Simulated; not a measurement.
## BP (F-43m): H_P, q = 0

Aim: the structure, spin and electronic states of H_P in BP (F-43m) with charge 0. The model is a cell of 54 host atoms with 1 P taken out and 1 H put in.

Method: plane-wave PAW DFT, r2SCAN; relaxation and single points of a defect supercell.

### Step 1. The structure

The cell holds 54 atoms: 27 B, 26 P and 1 H. Its edges and angles: a = 9.623 Å, b = 9.623 Å, c = 9.623 Å, α = 60.0°, β = 60.0°, γ = 60.0°. It derives from BP (space group F-43m). Nearest the centre at fractional (0.250, 0.583, 0.583): H10 at 0.00 Å, B35 at 1.96 Å, B17 at 1.96 Å, B29 at 1.96 Å, B33 at 1.96 Å, P16 at 3.21 Å, P22 at 3.21 Å, P6 at 3.21 Å.

Coordinates:

```xyz
54
Lattice="0.0000 6.8048 6.8048 6.8048 0.0000 6.8048 6.8048 6.8048 0.0000" Properties=species:S:1:pos:R:3 pbc="T T T"
B     0.0000    0.0000    0.0000
P     3.4024    3.4024    3.4024
B     2.2683    2.2683    0.0000
P     5.6707    5.6707    3.4024
B     4.5365    4.5365    0.0000
P     7.9389    7.9389    3.4024
B     2.2683    0.0000    2.2683
P     5.6707    3.4024    5.6707
B     4.5365    2.2683    2.2683
H     7.9389    5.6707    5.6707
B     6.8048    4.5365    2.2683
P    10.2072    7.9389    5.6707
B     4.5365    0.0000    4.5365
P     7.9389    3.4024    7.9389
B     6.8048    2.2683    4.5365
P    10.2072    5.6707    7.9389
B     9.0731    4.5365    4.5365
P    12.4755    7.9389    7.9389
B     0.0000    2.2683    2.2683
P     3.4024    5.6707    5.6707
B     2.2683    4.5365    2.2683
P     5.6707    7.9389    5.6707
B     4.5365    6.8048    2.2683
P     7.9389   10.2072    5.6707
B     2.2683    2.2683    4.5365
P     5.6707    5.6707    7.9389
B     4.5365    4.5365    4.5365
P     7.9389    7.9389    7.9389
B     6.8048    6.8048    4.5365
P    10.2072   10.2072    7.9389
B     4.5365    2.2683    6.8048
P     7.9389    5.6707   10.2072
B     6.8048    4.5365    6.8048
P    10.2072    7.9389   10.2072
B     9.0731    6.8048    6.8048
P    12.4755   10.2072   10.2072
B     0.0000    4.5365    4.5365
P     3.4024    7.9389    7.9389
B     2.2683    6.8048    4.5365
P     5.6707   10.2072    7.9389
B     4.5365    9.0731    4.5365
P     7.9389   12.4755    7.9389
B     2.2683    4.5365    6.8048
P     5.6707    7.9389   10.2072
B     4.5365    6.8048    6.8048
P     7.9389   10.2072   10.2072
B     6.8048    9.0731    6.8048
P    10.2072   12.4755   10.2072
B     4.5365    4.5365    9.0731
P     7.9389    7.9389   12.4755
B     6.8048    6.8048    9.0731
P    10.2072   10.2072   12.4755
B     9.0731    9.0731    9.0731
P    12.4755   12.4755   12.4755
```

Screening for the image-charge correction: ε∞ = 9.31, ε0 = 9.42, computed on the host (DFPT, PBEsol, on the r2SCAN cell), and a cell off the functional's own equilibrium shifts the ionic part.

The cell's shortest repeat is 9.6 Å.

### Step 2. Relaxation, r2SCAN

Each atom starts 0.05 Å or so off its site in a random direction: a symmetric start keeps its symmetry, and would miss off-centre moves and Jahn–Teller distortions. Forces are taken on a 2×2×2 shifted mesh.

The input, q0.relax/input.yaml:

```yaml
crystal:
  lattice:
    - [0.0, 2.26826757, 2.26826757]
    - [2.26826757, 0.0, 2.26826757]
    - [2.26826757, 2.26826757, 0.0]
  atoms:
    - { symbol: B, position: [0.0, 0.0, 0.0] }
    - { symbol: P, position: [0.75, 0.75, 0.75] }
  supercell: [3, 3, 3]
  defects: [{ substitution: { at: 9, symbol: H } }]
basis:
  ecutwfc: 500
  xc_grid: 2
hamiltonian:
  xc: r2scan
kpoints:
  mp_grid: { grid: [2, 2, 2], shift: [0.5, 0.5, 0.5] }
scf:
  occupations: { method: fixed }
  max_iter: 100
output:
  forces: true
  charged_corrections: { epsilon: 9.31, static_epsilon: 9.42 }
relax:
  f_tol: 0.02
  max_steps: 80
  random_displacement: { amplitude: 0.05, seed: 3558 }
checkpoint:
  write: "../q0.relax.run"
  compress: false
  write_wavefunctions: true
  write_every: 100000
```

Command:

```
> dft run input.yaml --threads 4 --pin off --max-ram 7536MiB --backend cpu --events-out ev --progress --plain --runs-dir out
```

Numbers of over 12 decimals in the logs are rounded to 6 here.

Log:

```text
[... repeated set-up lines and file paths are left out, and long positions are rounded to six places ...]
Engine: dft, aarch64-unknown-linux-gnu
Pseudopotentials: kind: paw
Pseudopotential: B, paw, valence charge 3, recommended cutoff 500 eV (meta_gga), B.paw
Pseudopotential: P, paw, valence charge 5, recommended cutoff 500 eV (meta_gga), P.paw
Pseudopotential: H, paw, valence charge 1, recommended cutoff 500 eV (meta_gga), H.paw
Functional definition: r2SCAN
  parameter k0 = 0.174
  parameter k1 = 0.065
  parameter a1 = 4.9479
  exchange = r2scan_x(k0 = k0, k1 = k1, a1 = a1)
  correlation = r2scan_c
Crystal: 54 atoms, lattice volume = 630.197 Å³
Basis set: ecut = 500 eV, 16049 PW (Γ), exchange–correlation on 144×144×144 points (8 copies of the dense FFT grid, shifted against one another)
Bands: 160, of which v1, the nominal top of the filled ones, is band 106 counted from 1 (105 counted from 0)
Symmetry: 1 space group operations
k-points: 4 of 8 (time reversal used)
Non-local potential: B, projectors of the file, l = 0: 2, l = 1: 2, l = 2: 1
Non-local potential: P, projectors of the file, l = 0: 2, l = 1: 2, l = 2: 2
Non-local potential: H, projectors of the file, l = 0: 2, l = 1: 1
PAW form: soft (Blöchl's): semilocal exchange-correlation on the pseudo side does not see the compensation charge
PAW frozen core: B, regenerated for the run's functional (the file was generated under x = pbe(κ = 0.804, μ = 0.219515), c = pbe(β = 0.066725))
PAW frozen core: P, regenerated for the run's functional (the file was generated under x = pbe(κ = 0.804, μ = 0.219515), c = pbe(β = 0.066725))
PAW one-centre angular grid: B, 302 points (default); XC on 160 Gauss nodes
PAW one-centre angular grid: P, 302 points (default); XC on 160 Gauss nodes
PAW one-centre angular grid: H, 302 points (default); XC on 160 Gauss nodes
Initial density: superposition of atomic densities (neutral atoms: chi_scale 0, normalization atom), corrected by the library's trained network
Initial wavefunctions: pseudopotential atomic-orbital guess
Functional: x = r2scan, c = r2scan; τ floored in thin density (d = 2e-4 eV/Å³)
SCF iter   1: F=—  HF=-23998.618071 eV  |F-HF|=—  |Δ(HF+E_count)|=         —  Δρ=4.81e-3  dr2=1.35e-1  dr2_τ=3.35e0  ethr=1.77e-3  ⟨swp⟩=5.0  Hψ=2270  notcnv=0  defer=208
preconditioner: auto → Resta (q_TF=auto, 2.275 Å⁻¹)  ε∞=4.6  [insulator: Δε(μ)=0.269 eV  Ē_g=11.354 eV  n_scr=136 (ndim 8)  ℏωp=21.5 eV  f_vac=0.000  ε∞_Penn≈4.6]
SCF iter   2: F=—  HF=-23999.514133 eV  |F-HF|=—  |Δ(HF+E_count)|=   8.96e-1  Δρ=3.42e-3  dr2=4.54e-2  dr2_τ=9.08e-4  ethr=6.38e-5  ⟨swp⟩=3.0  Hψ=1112  notcnv=0  defer=208
SCF iter   3: F=—  HF=-23999.513032 eV  |F-HF|=—  |Δ(HF+E_count)|=   1.10e-3  Δρ=4.48e-4  dr2=2.10e-3  dr2_τ=5.71e-4  ethr=2.14e-5  ⟨swp⟩=2.2  Hψ=770  notcnv=0  defer=208
SCF iter   4: F=—  HF=-23999.512834 eV  |F-HF|=—  |Δ(HF+E_count)|=   1.98e-4  Δρ=1.53e-4  dr2=1.57e-4  dr2_τ=3.78e-5  ethr=9.90e-7  ⟨swp⟩=2.8  Hψ=767  notcnv=0  defer=208
SCF iter   5: F=—  HF=-23999.512867 eV  |F-HF|=—  |Δ(HF+E_count)|=   3.23e-5  Δρ=6.34e-5  dr2=3.67e-5  dr2_τ=3.27e-6  ethr=7.39e-8  ⟨swp⟩=2.2  Hψ=775  notcnv=0  defer=208
SCF iter   6: F=-23999.512872 eV  HF=-23999.512872 eV  |F-HF|=2.09e-7  |Δ(HF+E_count)|=   5.59e-6  Δρ=2.11e-5  dr2=3.38e-6  dr2_τ=1.36e-7  ethr=4.72e-9  ⟨swp⟩=5.0  Hψ=1879  notcnv=0
SCF 1 converged in 6 iterations: F = -23999.512872 eV  dr2 = 3.38e-6
  greatest PAW one-centre occupation: 0.775 electrons in one spin orbital (limit 2), on the P atom at site 29 (counted from 0), in its partial waves of l = 0
relax step   1: F+E_penalty+E_count = -23999.51287239 eV  Δ(F+E_penalty+E_count) = +0.000e0 eV  max|allowed force component| = 1.665e0 eV/Å  Δτ_max = 0.0000 Å  (6 SCF iters, dr2 threshold 1.00e-5 eV, accepted)
[... the SCF cycles and remarks between the steps are left out from here to the last step ...]
relax step   2: F+E_penalty+E_count = -24000.81995895 eV  Δ(F+E_penalty+E_count) = -1.307e0 eV  max|allowed force component| = 9.527e-1 eV/Å  Δτ_max = 0.1078 Å  (5 SCF iters, dr2 threshold 1.00e-4 eV, accepted)
relax step   3: F+E_penalty+E_count = -24001.27086869 eV  Δ(F+E_penalty+E_count) = -4.509e-1 eV  max|allowed force component| = 5.977e-1 eV/Å  Δτ_max = 0.1950 Å  (5 SCF iters, dr2 threshold 5.67e-5 eV, accepted)
relax step   4: F+E_penalty+E_count = -24001.50505627 eV  Δ(F+E_penalty+E_count) = -2.342e-1 eV  max|allowed force component| = 8.463e-1 eV/Å  Δτ_max = 0.1956 Å  (5 SCF iters, dr2 threshold 1.00e-4 eV, accepted)
relax step   5: F+E_penalty+E_count = -24001.84420603 eV  Δ(F+E_penalty+E_count) = -3.391e-1 eV  max|allowed force component| = 1.221e0 eV/Å  Δτ_max = 0.1952 Å  (5 SCF iters, dr2 threshold 1.00e-4 eV, accepted)
relax step   6: F+E_penalty+E_count = -24002.24304108 eV  Δ(F+E_penalty+E_count) = -3.988e-1 eV  max|allowed force component| = 1.012e0 eV/Å  Δτ_max = 0.1950 Å  (5 SCF iters, dr2 threshold 1.00e-4 eV, accepted)
relax step   7: F+E_penalty+E_count = -24002.32842341 eV  Δ(F+E_penalty+E_count) = -8.538e-2 eV  max|allowed force component| = 2.121e0 eV/Å  Δτ_max = 0.1951 Å  (5 SCF iters, dr2 threshold 1.00e-4 eV, accepted)
relax step   8: F+E_penalty+E_count = -24002.54056155 eV  Δ(F+E_penalty+E_count) = -2.121e-1 eV  max|allowed force component| = 2.217e-1 eV/Å  Δτ_max = 0.2000 Å  (5 SCF iters, dr2 threshold 1.00e-4 eV, accepted)
relax step   9: F+E_penalty+E_count = -24002.54855609 eV  Δ(F+E_penalty+E_count) = -7.995e-3 eV  max|allowed force component| = 5.440e-2 eV/Å  Δτ_max = 0.0395 Å  (5 SCF iters, dr2 threshold 3.07e-6 eV, accepted)
SCF iter   1: F=—  HF=-24002.549247 eV  |F-HF|=—  |Δ(HF+E_count)|=         —  Δρ=3.10e-4  dr2=6.05e-4  dr2_τ=1.64e-4  ethr=2.11e-6  ⟨swp⟩=5.0  Hψ=1284  notcnv=0  defer=208
SCF iter   2: F=—  HF=-24002.549266 eV  |F-HF|=—  |Δ(HF+E_count)|=   1.86e-5  Δρ=1.55e-4  dr2=1.08e-4  dr2_τ=2.61e-6  ethr=2.86e-7  ⟨swp⟩=2.0  Hψ=855  notcnv=0  defer=208
SCF iter   3: F=—  HF=-24002.549266 eV  |F-HF|=—  |Δ(HF+E_count)|=   4.83e-8  Δρ=3.45e-5  dr2=7.95e-6  dr2_τ=3.37e-7  ethr=5.11e-8  ⟨swp⟩=2.0  Hψ=751  notcnv=0  defer=208
SCF iter   4: F=—  HF=-24002.549043 eV  |F-HF|=—  |Δ(HF+E_count)|=   2.23e-4  Δρ=1.31e-5  dr2=2.57e-6  dr2_τ=1.07e-7  ethr=3.75e-9  ⟨swp⟩=3.0  Hψ=763  notcnv=0  defer=208
SCF iter   5: F=-24002.549043 eV  HF=-24002.549043 eV  |F-HF|=5.59e-8  |Δ(HF+E_count)|=   6.31e-8  Δρ=3.76e-6  dr2=9.51e-8  dr2_τ=2.79e-9  ethr=4.72e-11  ⟨swp⟩=4.0  Hψ=2238  notcnv=0
SCF 10 converged in 5 iterations: F = -24002.549043 eV  dr2 = 9.51e-8
relax step  10: F+E_penalty+E_count = -24002.54904292 eV  Δ(F+E_penalty+E_count) = -4.868e-4 eV  max|allowed force component| = 8.336e-3 eV/Å  Δτ_max = 0.0070 Å  (5 SCF iters, accepted)
NSCF: frozen V_eff on 4 k-points
the band table was solved once a step of the walk had ended and its energy, with any forces and stress, was formed, with the checks that follow a solve (3799 applications of the Hamiltonian). They found nothing against the state; [...]
iter 1 solved again at ethr=4.48e-11 eV; its pass at ethr=3.10e-3 eV (dr2=9.51e-8 eV) is discarded
SCF iter   1: F=—  HF=-24002.549043 eV  |F-HF|=—  |Δ(HF+E_count)|=         —  Δρ=3.76e-6  dr2=9.51e-8  dr2_τ=2.79e-9  ethr=4.48e-11  ⟨swp⟩=1.0  Hψ=1776  notcnv=0
SCF iter   2: F=-24002.549043 eV  HF=-24002.549043 eV  |F-HF|=3.27e-8  |Δ(HF+E_count)|=   4.06e-8  Δρ=2.42e-6  dr2=4.05e-8  dr2_τ=7.12e-10  ethr=4.48e-11  ⟨swp⟩=4.2  Hψ=1454  notcnv=0
SCF 11 converged in 2 iterations: F = -24002.549043 eV  dr2 = 4.05e-8
NSCF: frozen V_eff on 4 k-points
the band table was solved once a step of the walk had ended and its energy, with any forces and stress, was formed, with the checks that follow a solve (2390 applications of the Hamiltonian). They found nothing against the state; [...]
SCF converged after 2 iterations
Free energy (F): -24002.549043 eV
Harris-Foulkes:  -24002.549043 eV  (|F-HF|=3.27e-8)
Internal energy: -24002.549043 eV  (E = F + TS)
E sigma→0 (E₀):  -24002.549043 eV
Fermi energy:    9.310975 eV
--- Per-component energies (eV) ---
  E_band       = 441.415339
  E_kinetic    = 3214.541906
  E_local      = -1974.518180  (includes V_loc(G=0)·N_el)
  E_nonlocal   = 1164.049488
  E_hartree    = 523.487963
  E_xc         = -2405.585567
  E_vxc        = -2860.782407  (∫ρ·V_xc dr)
  E_paw        = -17132.443750  (= ΣΔE_a)
  E_vpaw       = -279.814015  (= ΣTr[D̂ρ^β])
  E_aug_tail   = -0.000499  (compensation charges beyond the density's cutoff)
  E_vtau       = 130.962156  (kinetic-family band-sum trace: ∫τ·v_τ [+ j·A + Jᵃ·Aᵃ] dr)
  E_ewald      = -7389.220572
  E_core_change = -2.859832  (= ΣΔE_core)
  E_smearing   = -0.000000  (= −TS)
  E_closure    = 0.000000  (closes the sum)
  Σ components = -24002.549043   (vs F -24002.549043, Δ=0.00e0)
--- Forces (eV/Å), atoms counted from 1 ---
  atom   1  B     -0.00108951     0.00027591     0.00017629
  atom   2  P     -0.00042873     0.00208207     0.00239748
  [... 7 atoms left out ...]
  atom  10  H      0.00433038    -0.00528581     0.00028636
  [... 1 atom left out ...]
  atom  12  P     -0.00184139     0.00529458     0.00507174
  [... 3 atoms left out ...]
  atom  16  P     -0.00676618    -0.00394354    -0.00719074
  atom  17  B      0.00089390    -0.00119421     0.00243677
  [... 10 atoms left out ...]
  atom  28  P     -0.00167573    -0.00342683    -0.00478920
  atom  29  B     -0.00296496     0.00095169     0.00783925
  [... 3 atoms left out ...]
  atom  33  B     -0.00068427     0.00388176    -0.00250922
  [... 1 atom left out ...]
  atom  35  B     -0.00155045    -0.00382072    -0.00607547
  [... 12 atoms left out ...]
  atom  48  P     -0.00108225     0.00341460    -0.00275297
  [... 3 atoms left out ...]
  atom  52  P      0.00249556    -0.00222437    -0.00487978
  [... 2 atoms left out ...]
  max |Σ_I F_I| component: 2.39e-3 eV/Å
--- Band table (eV) ---
  k-point 0: bands = ["-7.1983", "-6.1835", "-5.5691", "-5.5586", [... 152 left out ...] "15.3620", "15.5303", "15.5733", "15.7832"]
  k-point 1: bands = ["-6.8649", "-6.5136", "-6.1692", "-5.8755", [... 152 left out ...] "15.2897", "15.3515", "15.4928", "15.5559"]
  [... further k-points left out ...]
--- Relaxed structure (10 steps of the walk, 10 accepted, 0 SCFs on fresh bases) ---
  F+E_penalty+E_count = -24002.54904292 eV   max|allowed force component| = 8.336e-3 eV/Å
  atoms:
    - { symbol: B, position: [0.000694, 3.868869685430402e-5, -0.000215] }
    - { symbol: P, position: [0.251970, 0.249693, 0.249410] }
    [... 7 atoms left out ...]
    - { symbol: H, position: [0.143858, 0.618140, 0.618405] }
    [... 1 atom left out ...]
    - { symbol: P, position: [0.250749, 0.582031, 0.914329] }
    [... 3 atoms left out ...]
    - { symbol: P, position: [0.250815, 0.914669, 0.581761] }
    - { symbol: B, position: [-0.007414, 0.669031, 0.668864] }
    [... 10 atoms left out ...]
    - { symbol: P, position: [0.585605, 0.582463, 0.582185] }
    - { symbol: B, position: [0.345775, 0.307507, 0.673790] }
    [... 3 atoms left out ...]
    - { symbol: B, position: [0.345838, 0.674037, 0.307270] }
    [... 1 atom left out ...]
    - { symbol: B, position: [0.346276, 0.673536, 0.673201] }
    [... 12 atoms left out ...]
    - { symbol: P, position: [0.916841, 0.583915, 0.915554] }
    [... 3 atoms left out ...]
    - { symbol: P, position: [0.916967, 0.915774, 0.583614] }
    [... 2 atoms left out ...]
```

Run time: 2.9 min. Hardware: 4 threads of Arm Neoverse V2, shared host; peak memory 3 GiB; 11 min of CPU time.

Relaxation path:

```csv
step,energy less that of the first step (eV),largest force component (eV/Å)
1,0.0000,1.6653
2,-1.3071,0.9527
3,-1.7580,0.5977
4,-1.9922,0.8463
5,-2.3313,1.2206
6,-2.7302,1.0119
7,-2.8156,2.1208
8,-3.0277,0.2217
9,-3.0357,0.0544
10,-3.0362,0.0083
```

The atoms that moved most (Å, from the sites as typed, ahead of the random displacement, the mean shift of all atoms taken out):

```csv
atom,dx,dy,dz,length
H10,0.473,-0.483,-0.487,0.833
B33,-0.130,-0.092,0.134,0.208
B29,-0.130,0.133,-0.092,0.208
B35,0.088,0.133,0.133,0.208
B17,0.028,-0.035,-0.036,0.058
P12,-0.028,-0.011,-0.005,0.030
P8,0.011,0.026,-0.006,0.029
P16,-0.027,-0.005,-0.009,0.029
```

The largest force component ends at 0.0083 eV/Å, within the tolerance of 0.02 eV/Å. The energy fell by 3.04 eV, counted from the randomly displaced start.

Neighbours of H10 at the end:

```
atom  distance (Å)
 B17         1.189
 P46         2.561
 P48         2.567
 P52         2.569
 B29         2.575
 B33         2.578
 B35         2.589
  P4         3.281
  P8         3.283
  P6         3.294
 P12         3.297
 P14         3.299
 P16         3.301
```

Among the atoms that came to bonding distance: B17–H10 1.19 Å (from 1.96).

(Part 1 of 2 ends here.)

[Logs are printed without paths, hosts, clocks, repeated set-up lines and the standing remarks that a program may print on its own settings, such as how far it seeks lower states.]

[Hosts, paths, dates, database ids (printed as entryN), source tags and the programs' standing remarks are cut or masked in the printed files.]

[A defect's name tells the site on which it was built; relaxed atoms can leave that site.]

[For some hosts the program warned that the k-mesh of the response run may be too coarse for force constants and the static dielectric constant; such warnings are not shown here.]
